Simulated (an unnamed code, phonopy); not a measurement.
## GaCo: static energy against volume, fitted and tested on a withheld row

System: GaCo, 1 Ga and 1 Co in the cell, space group Pm-3m. From the study “GaCo (Pm-3m) at temperature and pressure”.

Method: DFT PBE, scalar-relativistic, plane waves, PAW (unnamed code). Settings shared by all rows: Gaussian occupations. C_P at room temperature is 98 % of the classical 3R an atom; C_V is 96 %, and the rest is expansion work. In this metal the study includes the electrons' free energy, which adds a term that grows with temperature, so the heat capacities need not level off at 3R. The run has no spin polarisation although the cell holds an element with an open d or f shell; a magnetic state could change the volume and the force constants.

The table, with one value held back:

```
volume (Å³/atom)  static energy (meV/atom)
          11.836                      0.77
          11.953                      0.00
          12.015                         ?
          12.071                      0.51
           12.19                      2.26
```

Choose a law, fit it, and give the withheld static energy (volume = 12.015 Å³/atom).

**Law.** Energy against volume follows the Birch–Murnaghan form, which is a polynomial in the Eulerian strain: second order (which fixes B′ at 4), a parabola in t = (V/12.015)^(−2/3) − 1. In symbols, E = c0 + c1 t + c2 t², with static energy in meV/atom.

**Fit.** Least squares on 4 rows gives c0 = 0.1114, c1 = -82.699 and c2 = 14729.7.

```
volume (Å³/atom)           t  computed    fit  computed − fit
          11.836    0.010057      0.77  0.770           0.000
          11.953    0.003455      0.00  0.002          -0.002
          12.071  -0.0030952      0.51  0.508           0.002
           12.19  -0.0095937      2.26  2.261          -0.001
```

The slope vanishes at t = 0.002807, so the minimum lies at V = 12.015 × (1 + t)^(−3/2) = 11.96 Å³/atom. There B = V d²E/dV² = (4/9)(1 + t)² (d²E/dt²) / V = 176 GPa.

**Prediction.** At volume = 12.015 Å³/atom, t = 0, so the law predicts 0.111 meV/atom. The computed value is 0.11 meV/atom, within one unit of its last digit of the prediction. The row lies between fitted rows, so this is an interpolation.

Wall times in the study that this comes from, which may hold more runs than are used here (unnamed code, GaCo, 2 atoms), all on 8 threads of Arm Neoverse V1, shared host:

| run | level | k-mesh | cutoff | q-mesh | runs | wall time |
| --- | --- | --- | --- | --- | --- | --- |
| SCF | PBE, spin-polarised | 6×6×6 | 420 eV | – | 1 | 1.2 s |
| cell relaxation | PBE, spin-polarised | 14×14×14 | 420 eV | – | 1 | 6.8 s |
| cell relaxation | PBE, spin-polarised | 16×16×16 | 420 eV | – | 2 | 6.5 to 12 s each |
| DFPT phonons and thermal expansion | PBE | 16×16×16 | 487.2 eV | 4×4×4 | 1 | 40 min |

[Logs are printed without paths, hosts, clocks, repeated set-up lines and the standing remarks that a program may print on its own settings, such as how far it seeks lower states.]

[Hosts, paths, dates, database ids (printed as entryN), source tags and the programs' standing remarks are cut or masked in the printed files.]

[A step with changed settings may run another functional than the one named; its input shows which.]
